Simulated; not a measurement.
## HfFe6Ge6: which magnetic order is lowest

A self-consistent run ends on one state, which hangs on the start. Several orders of HfFe6Ge6 are therefore started and their energies compared.

Program: an electronic-structure code. Level of theory: PBEsol; plane-wave spin-polarised DFT, collinear, default PAW files, self-consistent single point. Results are calculated unless marked as measured.

### 1. Starting point

The structure is hexagonal, space group P6/mmm (No. 191). Conventional cell: a = 5.025 Å, b = 5.025 Å, c = 8.015 Å, α = 90.00°, β = 90.00°, γ = 120.00°. Hf has 8 Ge at 2.73 to 2.90 Å nearest. Nearest to Fe lie 6 Ge at 2.46 to 2.62 Å and 4 Fe at 2.51 Å. Nearest to Ge lie 6 Fe at 2.49 Å. Ge has 6 Fe at 2.46 Å and 3 Ge at 2.90 Å and 3 Hf at 2.90 Å nearest. Nearest to Ge lie 1 Ge at 2.55 Å and 6 Fe at 2.62 Å and 1 Hf at 2.73 Å. Farther neighbours are not listed.

### 2. Order 1, typed as ferro ++++++

A self-consistent run from these starting moments shows which magnetic state they lead to.

All moments start parallel, the simplest order.

File input.yaml:

```yaml
crystal:
  lattice:
    - [5.025, 0.0, 0.0]
    - [-2.5125, 4.351777654, 0.0]
    - [0.0, 0.0, 8.0149]
  atoms:
    - { symbol: Hf, position: [0.0, 0.0, 0.0] }
    - { symbol: Fe, position: [0.5, 0.0, 0.248], spin: 2.8 }
    - { symbol: Fe, position: [0.5, 0.5, 0.248], spin: 2.8 }
    - { symbol: Fe, position: [0.0, 0.5, 0.248], spin: 2.8 }
    - { symbol: Fe, position: [0.0, 0.5, 0.752], spin: 2.8 }
    - { symbol: Fe, position: [0.5, 0.5, 0.752], spin: 2.8 }
    - { symbol: Fe, position: [0.5, 0.0, 0.752], spin: 2.8 }
    - { symbol: Ge, position: [0.3333333333, 0.6666666667, 0.5] }
    - { symbol: Ge, position: [0.6666666667, 0.3333333333, 0.5] }
    - { symbol: Ge, position: [0.3333333333, 0.6666666667, 0.0] }
    - { symbol: Ge, position: [0.6666666667, 0.3333333333, 0.0] }
    - { symbol: Ge, position: [0.0, 0.0, 0.341] }
    - { symbol: Ge, position: [0.0, 0.0, 0.659] }
magnetization:
  spin_polarized: true
kpoints:
  mp_grid: { grid: [10, 10, 6] }
hamiltonian:
  xc: pbesol
scf:
  occupations: { method: fermi_dirac, width: 0.1 }
  lower_state_search: "off"
checkpoint:
  write: ground.run
  compress: false
  write_wavefunctions: false
  write_every: 100000
```

Command:

```bash
> dft run input.yaml --threads 8 --pin off --max-ram 16384MiB --backend cpu --events-out ev --progress --plain --runs-dir out
```

Numbers of over 12 decimals in the logs are rounded to 6 here.

What it wrote:

```text
Engine: dft, aarch64-unknown-linux-gnu
Pseudopotentials: kind: paw
Pseudopotential: Hf, paw, valence charge 26, recommended cutoff 420 eV (normal), Hf.paw
Pseudopotential: Fe, paw, valence charge 16, recommended cutoff 420 eV (normal), Fe.paw
Pseudopotential: Ge, paw, valence charge 14, recommended cutoff 420 eV (normal), Ge.paw
Functional definition: PBEsol
  exchange = pbesol_x
  correlation = pbesol_c
Crystal: 13 atoms, lattice volume = 175.267 Å³
Basis set: ecut = 420 eV, 3441 PW (Γ)
Bands: 134, of which v1, the nominal top of the filled ones, is band 103 counted from 1 (102 counted from 0)
Symmetry: 24 space group operations
Space group: P6/mmm (ITA 191), of the structure as read, at distance tolerance 5.6e-5 Å
Magnetic group: BNS 191.233 (UNI 1463), of the structure as read, at distance tolerance 5.6e-5 Å
k-points: 56 of 600
Non-local potential: Hf, projectors of the file, l = 0: 3, l = 1: 2, l = 2: 2, l = 3: 3
Non-local potential: Fe, projectors of the file, l = 0: 3, l = 1: 2, l = 2: 3, l = 3: 1
Non-local potential: Ge, projectors of the file, l = 0: 2, l = 1: 2, l = 2: 3, l = 3: 1
PAW form: soft (Blöchl's): semilocal exchange-correlation on the pseudo side does not see the compensation charge
PAW frozen core: Hf, regenerated for the run's functional, and the local potential with it (the file was generated under x = pbe(κ = 0.804, μ = 0.219515), c = pbe(β = 0.066725))
PAW frozen core: Fe, regenerated for the run's functional, and the local potential with it (the file was generated under x = pbe(κ = 0.804, μ = 0.219515), c = pbe(β = 0.066725))
PAW frozen core: Ge, regenerated for the run's functional, and the local potential with it (the file was generated under x = pbe(κ = 0.804, μ = 0.219515), c = pbe(β = 0.066725))
PAW one-centre angular grid: Hf, 590 points (default); XC on 64 Gauss nodes
PAW one-centre angular grid: Fe, 590 points (default); XC on 64 Gauss nodes
PAW one-centre angular grid: Ge, 590 points (default); XC on 64 Gauss nodes
Initial density: superposition of atomic densities (chi_scale 0.1, normalization cell, long waves kept (reshape's long-wave potential 0.26 eV rms))
Starting moments: Σ|m| = 16.8 μB on 6 of 13 sites
Initial wavefunctions: pseudopotential atomic-orbital guess
Functional: x = pbesol(κ = 0.804, μ = 0.123457), c = pbesol(β = 0.046)
SCF iter   1: F=—  HF=-67821.604940 eV  |F-HF|=—  |Δ(HF+E_count)|=         —  Δρ=5.75e-2 (↑5.75e-2 ↓4.28e-2)  dr2=4.84e1  dr2_m=1.92e0  M=12.686 μB ∫|m|=13.621 μB  β_m=0.30  ethr=3.10e-3  ⟨swp⟩=5.0  Hψ=46520  notcnv=0  defer=371
preconditioner: auto → Kerker (q_TF=auto, 2.803 Å⁻¹)  [metal: Δε(μ)=0.001 eV  Ē_g=17.328 eV  σ=0.100 eV  W_gap=0.00  n_scr=66 (ndim 8)  ℏωp=35.0 eV  f_vac=0.000  D(μ)=9.99/eV (n_scr^D=98)]
spin=Collinear: Kerker preconditioning applied to the charge; magnetization (m = ρ↑ − ρ↓) channel mixes plain (no charge-response kernel on spin).
SCF iter   2: F=—  HF=-67819.096684 eV  |F-HF|=—  |Δ(HF+E_count)|=    2.51e0  Δρ=3.92e-2 (↑3.92e-2 ↓3.65e-2)  dr2=2.41e1  dr2_m=1.41e0  M=12.147 μB ∫|m|=13.160 μB  β_m=0.30  ethr=3.10e-3  ⟨swp⟩=2.0  Hψ=24350  notcnv=0  defer=1455
SCF iter   3: F=—  HF=-67816.637432 eV  |F-HF|=—  |Δ(HF+E_count)|=    2.46e0  Δρ=3.20e-2 (↑3.20e-2 ↓2.06e-2)  dr2=4.79e0  dr2_m=9.08e-1  M=11.789 μB ∫|m|=12.908 μB  β_m=0.30  ethr=3.10e-3  ⟨swp⟩=3.0  Hψ=21762  notcnv=0  defer=1455
SCF iter   4: F=—  HF=-67816.190627 eV  |F-HF|=—  |Δ(HF+E_count)|=   4.47e-1  Δρ=2.43e-2 (↑1.84e-2 ↓2.43e-2)  dr2=1.02e0  dr2_m=6.68e-1  M=11.260 μB ∫|m|=12.549 μB  β_m=0.30  ethr=2.32e-3  ⟨swp⟩=2.3  Hψ=18794  notcnv=0  defer=1457
SCF iter   5: F=—  HF=-67816.178213 eV  |F-HF|=—  |Δ(HF+E_count)|=   1.24e-2  Δρ=1.84e-2 (↑1.50e-2 ↓1.84e-2)  dr2=3.71e-1  dr2_m=4.03e-1  M=11.105 μB ∫|m|=12.457 μB  β_m=0.30  ethr=4.95e-4  ⟨swp⟩=2.1  Hψ=26499  notcnv=0  defer=1463
SCF iter   6: F=—  HF=-67816.140881 eV  |F-HF|=—  |Δ(HF+E_count)|=   3.73e-2  Δρ=1.31e-2 (↑1.31e-2 ↓1.08e-2)  dr2=3.51e-2  dr2_m=2.26e-1  M=11.104 μB ∫|m|=12.436 μB  β_m=0.30  ethr=1.80e-4  ⟨swp⟩=2.1  Hψ=28676  notcnv=0  defer=1460
SCF iter   7: F=—  HF=-67816.166153 eV  |F-HF|=—  |Δ(HF+E_count)|=   2.53e-2  Δρ=1.11e-2 (↑1.11e-2 ↓9.84e-3)  dr2=2.59e-2  dr2_m=1.75e-1  M=10.934 μB ∫|m|=12.285 μB  β_m=0.30  ethr=1.70e-5  ⟨swp⟩=2.0  Hψ=25178  notcnv=0  defer=1452
SCF iter   8: F=—  HF=-67816.190488 eV  |F-HF|=—  |Δ(HF+E_count)|=   2.43e-2  Δρ=9.73e-3 (↑9.73e-3 ↓9.50e-3)  dr2=3.97e-3  dr2_m=1.48e-1  M=10.745 μB ∫|m|=12.118 μB  β_m=0.30  ethr=1.25e-5  ⟨swp⟩=2.0  Hψ=22449  notcnv=0  defer=1450
Mixer restart at iter 8: flushing history
spin-set hold released at iteration 8 (site moments contracting): the magnetisation degrees of freedom join the quasi-Newton model from the next iteration; the mixer history was flushed
SCF iter   9: F=—  HF=-67816.206846 eV  |F-HF|=—  |Δ(HF+E_count)|=   1.64e-2  Δρ=8.70e-3 (↑8.70e-3 ↓8.66e-3)  dr2=2.83e-3  dr2_m=1.20e-1  M=10.597 μB ∫|m|=11.978 μB  β_m=0.29  ethr=1.93e-6  ⟨swp⟩=2.0  Hψ=24368  notcnv=0  defer=1450
[...]
SCF iter  11: F=—  HF=-67816.270331 eV  |F-HF|=—  |Δ(HF+E_count)|=   2.54e-2  Δρ=4.02e-3 (↑1.43e-3 ↓4.02e-3)  dr2=2.06e-2  dr2_m=1.06e-2  M=9.368 μB ∫|m|=10.704 μB  β_m=0.57  ethr=1.37e-6  ⟨swp⟩=2.4  Hψ=27176  notcnv=0  defer=1434
SCF iter  12: F=—  HF=-67816.275562 eV  |F-HF|=—  |Δ(HF+E_count)|=   5.23e-3  Δρ=1.88e-3 (↑1.88e-3 ↓9.99e-4)  dr2=4.12e-3  dr2_m=2.02e-3  M=8.990 μB ∫|m|=10.264 μB  β_m=0.64  ethr=1.37e-6  ⟨swp⟩=2.4  Hψ=26191  notcnv=0  defer=1434
SCF iter  13: F=—  HF=-67816.277599 eV  |F-HF|=—  |Δ(HF+E_count)|=   2.04e-3  Δρ=5.26e-4 (↑3.32e-4 ↓5.26e-4)  dr2=4.80e-4  dr2_m=1.35e-4  M=8.723 μB ∫|m|=9.938 μB  β_m=0.64  ethr=1.37e-6  ⟨swp⟩=2.0  Hψ=26134  notcnv=0  defer=1431
SCF iter  14: F=—  HF=-67816.277545 eV  |F-HF|=—  |Δ(HF+E_count)|=   5.37e-5  Δρ=2.53e-4 (↑1.51e-4 ↓2.53e-4)  dr2=1.79e-4  dr2_m=2.64e-5  M=8.707 μB ∫|m|=9.910 μB  β_m=0.68  ethr=2.33e-7  ⟨swp⟩=2.1  Hψ=25482  notcnv=0  defer=1422
SCF iter  15: F=—  HF=-67816.277554 eV  |F-HF|=—  |Δ(HF+E_count)|=   9.21e-6  Δρ=8.57e-5 (↑8.57e-5 ↓8.56e-5)  dr2=1.65e-5  dr2_m=6.98e-6  M=8.717 μB ∫|m|=9.920 μB  β_m=0.67  ethr=8.71e-8  ⟨swp⟩=2.0  Hψ=23106  notcnv=0  defer=1422
SCF iter  16: F=—  HF=-67816.277547 eV  |F-HF|=—  |Δ(HF+E_count)|=   7.30e-6  Δρ=6.70e-5 (↑2.60e-5 ↓6.70e-5)  dr2=9.03e-6  dr2_m=1.81e-6  M=8.712 μB ∫|m|=9.913 μB  β_m=0.83  ethr=8.01e-9  ⟨swp⟩=2.0  Hψ=25025  notcnv=0  defer=1424
SCF iter  17: F=—  HF=-67816.277548 eV  |F-HF|=—  |Δ(HF+E_count)|=   1.18e-6  Δρ=1.60e-5 (↑1.60e-5 ↓8.09e-6)  dr2=7.08e-7  dr2_m=1.04e-7  M=8.703 μB ∫|m|=9.903 μB  β_m=0.82  ethr=4.38e-9  ⟨swp⟩=2.0  Hψ=21148  notcnv=0  defer=1424
iter 18 met the thresholds in force, and the SCF goes on: an eigenvalue changes by 1.07 meV, over its tolerance of 0.50 meV (output.eigenvalues, Limitations)
SCF iter  18: F=-67816.277548 eV  HF=-67816.277548 eV  |F-HF|=2.19e-8  |Δ(HF+E_count)|=   3.02e-8  Δρ=4.40e-6 (↑1.53e-6 ↓4.40e-6)  dr2=3.18e-8  dr2_m=7.04e-9  M=8.705 μB ∫|m|=9.904 μB  β_m=0.91  ethr=4.85e-11  ⟨swp⟩=1.8  Hψ=40595  notcnv=0
SCF iter  19: F=-67816.277548 eV  HF=-67816.277548 eV  |F-HF|=8.48e-9  |Δ(HF+E_count)|=   1.34e-8  Δρ=1.46e-6 (↑1.46e-6 ↓1.43e-6)  dr2=5.97e-9  dr2_m=1.79e-9  M=8.705 μB ∫|m|=9.905 μB  ethr=1.54e-11  ⟨swp⟩=1.1  Hψ=39905  notcnv=0
SCF 1 converged in 19 iterations: F = -67816.277548 eV  dr2 = 5.97e-9
  greatest PAW one-centre occupation: 1.002 electrons in one spin orbital (limit 2), on the Fe atom at site 6 (counted from 0), in its partial waves of l = 1
SCF converged after 19 iterations
an eigenvalue changed by more than its tolerance at an iteration that met the thresholds in force, so the SCF went on 1 time: the last check found none over its tolerance
Magnetization: 8.7052 μB (107.3526 up, 98.6474 down)
Absolute magnetization: 9.9113 μB (∫|ρ↑−ρ↓|, with the PAW one-centre terms)
Spin contamination: 0.2699 ħ² per cell (⟨S²⟩ above its minimum at these occupations)
Per-site moments (μB) at R_I (Å): [(-0.00420159, 1.12739587125), (1.508068, 1.015048), (1.508068, 1.015048), (1.508068, 1.015048), (1.508068, 1.015048), (1.508068, 1.015048), (1.508068, 1.015048), (-0.042188, 1.025760), (-0.042188, 1.025760), (-0.036253, 1.015048), (-0.036253, 1.015048), (-0.039801, 1.051355), (-0.039801, 1.051355)]
Free energy (F): -67816.277548 eV
Harris-Foulkes:  -67816.277548 eV  (|F-HF|=8.48e-9)
Internal energy: -67815.856697 eV  (E = F + TS)
E sigma→0 (E₀):  -67816.067123 eV
Entropy (-TS):   -0.420851 eV (-32.373 meV/atom)
Fermi energy:    17.454798 eV
--- Per-component energies (eV) ---
  E_band       = -1607.798497
  E_kinetic    = 3223.550686
  E_local      = -30068.576251  (includes V_loc(G=0)·N_el)
  E_nonlocal   = 2600.807908
  E_hartree    = 13230.355056
  E_xc         = -1460.470211
  E_vxc        = -1576.991024  (∫ρ·V_xc dr)
  E_paw        = -26693.476078  (= ΣΔE_a)
  E_vpaw       = -2247.305428  (= ΣTr[D̂ρ^β])
  E_aug_tail   = 0.006506  (compensation charges beyond the density's cutoff)
  E_ewald      = -28655.888233
  E_core_change = 7.833919  (= ΣΔE_core)
  E_smearing   = -0.420851  (= −TS)
  E_closure    = 0.000000  (closes the sum)
  Σ components = -67816.277548   (vs F -67816.277548, Δ=0.00e0)
```

Wall time 46 s (8 threads of Arm Neoverse V1, shared host); peak memory 2.5 GiB; 6 min of CPU time.

In the SCF lines HF is the Harris–Foulkes energy and dr2 the Hartree energy of the density residual, in eV; the loop may stop once dr2 is under the threshold and the program's other checks hold. Hψ counts applications of the Hamiltonian.

Site moment by atom:

```csv
atom,site moment (μB)
Hf1,0.00
Fe2,1.51
Fe3,1.51
Fe4,1.51
Fe5,1.51
Fe6,1.51
Fe7,1.51
Ge8,-0.04
Ge9,-0.04
Ge10,-0.04
Ge11,-0.04
Ge12,-0.04
Ge13,-0.04
```

The run ends ferromagnetic, with moments up to 1.51 μB.

### 3. Start 2: antiferro ++−−+−

Opposed moments come next; the k mesh has the same density, so that energies compare.

input.yaml: that of step 2 with these lines changed.

```diff
@@ -9,6 +9,6 @@
     - { symbol: Fe, position: [0.5, 0.5, 0.248], spin: 2.8 }
-    - { symbol: Fe, position: [0.0, 0.5, 0.248], spin: 2.8 }
-    - { symbol: Fe, position: [0.0, 0.5, 0.752], spin: 2.8 }
+    - { symbol: Fe, position: [0.0, 0.5, 0.248], spin: -2.8 }
+    - { symbol: Fe, position: [0.0, 0.5, 0.752], spin: -2.8 }
     - { symbol: Fe, position: [0.5, 0.5, 0.752], spin: 2.8 }
-    - { symbol: Fe, position: [0.5, 0.0, 0.752], spin: 2.8 }
+    - { symbol: Fe, position: [0.5, 0.0, 0.752], spin: -2.8 }
     - { symbol: Ge, position: [0.3333333333, 0.6666666667, 0.5] }
```

What it wrote:

```text
Engine: dft, aarch64-unknown-linux-gnu
Pseudopotentials: kind: paw
Pseudopotential: Hf, paw, valence charge 26, recommended cutoff 420 eV (normal), Hf.paw
Pseudopotential: Fe, paw, valence charge 16, recommended cutoff 420 eV (normal), Fe.paw
Pseudopotential: Ge, paw, valence charge 14, recommended cutoff 420 eV (normal), Ge.paw
Functional definition: PBEsol
  exchange = pbesol_x
  correlation = pbesol_c
Crystal: 13 atoms, lattice volume = 175.267 Å³
Basis set: ecut = 420 eV, 3441 PW (Γ)
Bands: 134, of which v1, the nominal top of the filled ones, is band 103 counted from 1 (102 counted from 0)
Symmetry: 2 space group operations
Space group: P2 (ITA 3), of the structure as read, at distance tolerance 5.6e-5 Å
Magnetic group: BNS 21.40 (UNI 138), of the structure as read, at distance tolerance 5.6e-5 Å
k-points: 208 of 600 (time reversal used)
Non-local potential: Hf, projectors of the file, l = 0: 3, l = 1: 2, l = 2: 2, l = 3: 3
Non-local potential: Fe, projectors of the file, l = 0: 3, l = 1: 2, l = 2: 3, l = 3: 1
Non-local potential: Ge, projectors of the file, l = 0: 2, l = 1: 2, l = 2: 3, l = 3: 1
PAW form: soft (Blöchl's): semilocal exchange-correlation on the pseudo side does not see the compensation charge
PAW frozen core: Hf, regenerated for the run's functional, and the local potential with it (the file was generated under x = pbe(κ = 0.804, μ = 0.219515), c = pbe(β = 0.066725))
PAW frozen core: Fe, regenerated for the run's functional, and the local potential with it (the file was generated under x = pbe(κ = 0.804, μ = 0.219515), c = pbe(β = 0.066725))
PAW frozen core: Ge, regenerated for the run's functional, and the local potential with it (the file was generated under x = pbe(κ = 0.804, μ = 0.219515), c = pbe(β = 0.066725))
PAW one-centre angular grid: Hf, 590 points (default); XC on 64 Gauss nodes
PAW one-centre angular grid: Fe, 590 points (default); XC on 64 Gauss nodes
PAW one-centre angular grid: Ge, 590 points (default); XC on 64 Gauss nodes
Initial density: superposition of atomic densities (chi_scale 0.1, normalization cell, long waves kept (reshape's long-wave potential 0.26 eV rms))
Starting moments: Σ|m| = 16.8 μB on 6 of 13 sites
Starting magnetic order: altermagnet, d-wave, planar spin-momentum locking; spin-degenerate planes through Γ normal to [1 0 0], [1 2 0] of the run's lattice
Initial wavefunctions: pseudopotential atomic-orbital guess
Functional: x = pbesol(κ = 0.804, μ = 0.123457), c = pbesol(β = 0.046)
SCF iter   1: F=—  HF=-67820.842821 eV  |F-HF|=—  |Δ(HF+E_count)|=         —  Δρ=5.87e-2 (↑5.87e-2 ↓5.87e-2)  dr2=4.55e1  dr2_m=3.47e0  M=-0.000 μB ∫|m|=12.638 μB  β_m=0.30  ethr=3.10e-3  ⟨swp⟩=4.5  Hψ=168843  notcnv=0  defer=2176
[...]
SCF iter   3: F=—  HF=-67817.074060 eV  |F-HF|=—  |Δ(HF+E_count)|=    1.46e0  Δρ=6.68e-2 (↑6.68e-2 ↓6.68e-2)  dr2=2.54e1  dr2_m=2.87e0  M=0.000 μB ∫|m|=11.455 μB  β_m=0.30  ethr=3.10e-3  ⟨swp⟩=3.2  Hψ=74101  notcnv=0  defer=5638
SCF iter   4: F=—  HF=-67816.005047 eV  |F-HF|=—  |Δ(HF+E_count)|=    1.07e0  Δρ=3.22e-2 (↑3.22e-2 ↓3.22e-2)  dr2=4.44e0  dr2_m=1.09e0  M=-0.000 μB ∫|m|=11.409 μB  β_m=0.30  ethr=3.10e-3  ⟨swp⟩=2.2  Hψ=71095  notcnv=0  defer=5628
SCF iter   5: F=—  HF=-67815.714342 eV  |F-HF|=—  |Δ(HF+E_count)|=   2.91e-1  Δρ=2.33e-2 (↑2.33e-2 ↓2.33e-2)  dr2=8.44e-1  dr2_m=7.78e-1  M=-0.000 μB ∫|m|=11.046 μB  β_m=0.30  ethr=2.16e-3  ⟨swp⟩=2.2  Hψ=58646  notcnv=0  defer=5632
SCF iter   6: F=—  HF=-67815.729329 eV  |F-HF|=—  |Δ(HF+E_count)|=   1.50e-2  Δρ=2.05e-2 (↑2.05e-2 ↓2.05e-2)  dr2=7.40e-1  dr2_m=5.37e-1  M=0.000 μB ∫|m|=10.853 μB  β_m=0.30  ethr=4.10e-4  ⟨swp⟩=2.2  Hψ=110626  notcnv=0  defer=5566
SCF iter   7: F=—  HF=-67815.741819 eV  |F-HF|=—  |Δ(HF+E_count)|=   1.25e-2  Δρ=1.63e-2 (↑1.63e-2 ↓1.63e-2)  dr2=2.27e-1  dr2_m=3.89e-1  M=-0.000 μB ∫|m|=10.626 μB  β_m=0.30  ethr=3.59e-4  ⟨swp⟩=2.0  Hψ=56532  notcnv=0  defer=5560
SCF iter   8: F=—  HF=-67815.722463 eV  |F-HF|=—  |Δ(HF+E_count)|=   1.94e-2  Δρ=1.30e-2 (↑1.30e-2 ↓1.29e-2)  dr2=5.41e-2  dr2_m=2.58e-1  M=0.000 μB ∫|m|=10.518 μB  β_m=0.30  ethr=1.10e-4  ⟨swp⟩=2.1  Hψ=97813  notcnv=0  defer=5560
SCF iter   9: F=—  HF=-67815.745397 eV  |F-HF|=—  |Δ(HF+E_count)|=   2.29e-2  Δρ=1.17e-2 (↑1.15e-2 ↓1.17e-2)  dr2=1.39e-2  dr2_m=2.15e-1  M=-0.001 μB ∫|m|=10.313 μB  β_m=0.30  ethr=2.63e-5  ⟨swp⟩=2.0  Hψ=83088  notcnv=0  defer=5558
Mixer restart at iter 9: flushing history
spin-set hold released at iteration 9 (site moments contracting): the magnetisation degrees of freedom join the quasi-Newton model from the next iteration; the mixer history was flushed
[...]
SCF iter  19: F=—  HF=-67815.855055 eV  |F-HF|=—  |Δ(HF+E_count)|=   3.17e-2  Δρ=7.73e-3 (↑7.05e-3 ↓7.73e-3)  dr2=3.06e-1  dr2_m=3.82e-2  M=-0.075 μB ∫|m|=8.809 μB  β_m=0.99  ethr=4.97e-6  ⟨swp⟩=2.0  Hψ=101539  notcnv=0  defer=5413  recentre
[...]
SCF iter  23: F=—  HF=-67815.803760 eV  |F-HF|=—  |Δ(HF+E_count)|=   4.05e-2  Δρ=6.31e-3 (↑6.11e-3 ↓6.31e-3)  dr2=1.57e-1  dr2_m=3.34e-2  M=-0.000 μB ∫|m|=9.321 μB  β_m=0.82  ethr=8.39e-7  ⟨swp⟩=3.0  Hψ=112060  notcnv=0  defer=5410  recentre
SCF iter  24: F=—  HF=-67815.827080 eV  |F-HF|=—  |Δ(HF+E_count)|=   2.33e-2  Δρ=7.44e-3 (↑6.67e-3 ↓7.44e-3)  dr2=2.68e-1  dr2_m=2.60e-2  M=0.006 μB ∫|m|=9.100 μB  β_m=0.36  ethr=8.39e-7  ⟨swp⟩=2.1  Hψ=103527  notcnv=0  defer=5411
SCF iter  25: F=—  HF=-67815.859578 eV  |F-HF|=—  |Δ(HF+E_count)|=   3.25e-2  Δρ=7.58e-3 (↑7.58e-3 ↓4.53e-3)  dr2=1.63e-1  dr2_m=3.13e-2  M=0.021 μB ∫|m|=8.646 μB  β_m=0.76  ethr=8.39e-7  ⟨swp⟩=2.9  Hψ=109333  notcnv=0  defer=5412
SCF iter  26: F=—  HF=-67815.824329 eV  |F-HF|=—  |Δ(HF+E_count)|=   3.52e-2  Δρ=4.56e-3 (↑4.56e-3 ↓4.56e-3)  dr2=3.14e-2  dr2_m=2.72e-2  M=0.008 μB ∫|m|=9.036 μB  β_m=0.88  ethr=8.39e-7  ⟨swp⟩=2.7  Hψ=103532  notcnv=0  defer=5412
SCF iter  27: F=—  HF=-67815.822702 eV  |F-HF|=—  |Δ(HF+E_count)|=   1.63e-3  Δρ=4.96e-3 (↑4.33e-3 ↓4.96e-3)  dr2=5.53e-2  dr2_m=2.47e-2  M=-0.003 μB ∫|m|=9.064 μB  β_m=0.80  ethr=8.39e-7  ⟨swp⟩=2.0  Hψ=77156  notcnv=0  defer=5412
Error: SIGTERM received: cancelled by the caller after 27 completed SCF iterations
```

Wall time 6.3 min (8 threads); peak memory 6.3 GiB.

Residual by cycle:

cycle, log10 residual and a bar from the least value:
```
        1        1.7 ##############################
        3        1.4 ############################
        6       -0.1 ###############
        8       -1.3 ######
       10       -2.0 
       13       -0.6 ###########
       15       -1.0 #########
       18       -1.6 ###
       20       -0.5 ############
       22       -1.9 
       25       -0.8 ##########
       27       -1.3 ######
```

The run was cut off at its time limit.

After 27 cycles the residual stands at 0.055.

The program's message: “Error: SIGTERM received: cancelled by the caller after 27 completed SCF iterations”

(Part 1 of 2 ends here.)

[Logs and program files are shortened in this print: banners, set-up blocks, solver, clock and traceback lines can be left out without a mark of their own.]

[Logs are printed without paths, hosts, clocks, repeated set-up lines and the standing remarks that a program may print on its own settings, such as how far it seeks lower states.]

[Hosts, paths, dates, database ids (printed as entryN), source tags and the programs' standing remarks are cut or masked in the printed files.]

[Where a cell is said to come from a database of computed structures, the database is the Materials Project.]
